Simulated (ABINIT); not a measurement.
BaHI (P4/nmm), treated twice.

```
Ba H I
1.0
     4.82800    0.00000    0.00000
     0.00000    4.82800    0.00000
     0.00000    0.00000    7.86700
Ba H I
2 2 2
Direct
  0.00000 0.50000 0.19000
  0.50000 0.00000 0.81000
  0.00000 0.00000 0.00000
  0.50000 0.50000 0.00000
  0.00000 0.50000 0.68000
  0.50000 0.00000 0.32000
```

The cell and positions come from the Crystallography Open Database and are kept as given unless a step says otherwise. Spin-orbit coupling is left out unless a run names it.

The first (ABINIT, G0W0 on LDA, norm-conserving files, 2×2×1 mesh, 139 bands, screening to 106.1 eV, Godby-Needs plasmon pole) moved the gap on the mesh from 2.96 eV to 4.45 eV.

Q: What gap does the second give (ABINIT, evGW0 on LDA, norm-conserving files, 2×2×1 mesh, 139 bands, screening to 106.1 eV, Godby-Needs plasmon pole, carried to self-consistency)?

4.66 eV, that is +0.21 eV from the first. Updating the levels in G widens the gap a little.

A denser mesh or path gives a starting gap of 2.17 eV: the GW mesh misses a band edge, so its gaps are not the fundamental one.

The 2×2×1 mesh is coarse for this cell, which bears on the long-range parts of exchange and screening.

Measured cost of this study's runs, whether or not they are used above (ABINIT, LDA, BaHI, 6 atoms, cutoff 31 Ha), on shared hosts:

| run | k-mesh | bands | screening cutoff | frequencies | hardware | runs | wall time |
| --- | --- | --- | --- | --- | --- | --- | --- |
| SCF | 4×4×4 | – | – | – | 4 MPI ranks of Arm Neoverse N1 | 1 | 73 s |
| states at fixed density | 2×2×1 | 151 | – | – | 3 MPI ranks of Arm Neoverse N1 | 1 | 97 s |
| screening | 2×2×1 | 139 | 3.9 Ha | plasmon pole | 4 MPI ranks of Arm Neoverse N1 | 1 | 36 s |
| G0W0 self-energy | 2×2×1 | 139 | 3.9 Ha | plasmon pole | 4 MPI ranks of Arm Neoverse N1 | 1 | 25 s |
| evGW0 self-energy, one cycle | 2×2×1 | 139 | 3.9 Ha | plasmon pole | 4 MPI ranks of Arm Neoverse N1 | 4 | 82 s each |

Each time is that of one step. Some steps read the files of earlier runs, which need not all be listed here.

[Paths, hosts, dates, memory and timing lines, banners, echoed tables and standing remarks are left out of the program output.]

[Logs are printed without paths, hosts, clocks, repeated set-up lines and the standing remarks that a program may print on its own settings, such as how far it seeks lower states.]

[Runs of the session that timed out or met a known fault of the program may be left out.]

[Hosts, paths, dates, database ids (printed as entryN), source tags and the programs' standing remarks are cut or masked in the printed files.]

[G0W0 gaps are taken among the corrected bands and points alone; a level outside them can change the order at an edge.]

[Where the unnamed code stands beside ABINIT at settings called matched, ABINIT's density can come from a denser mesh and the files from another edition; pairs whose starting gaps differed by over 0.03 eV were left out, so agreement reads better than it is.]
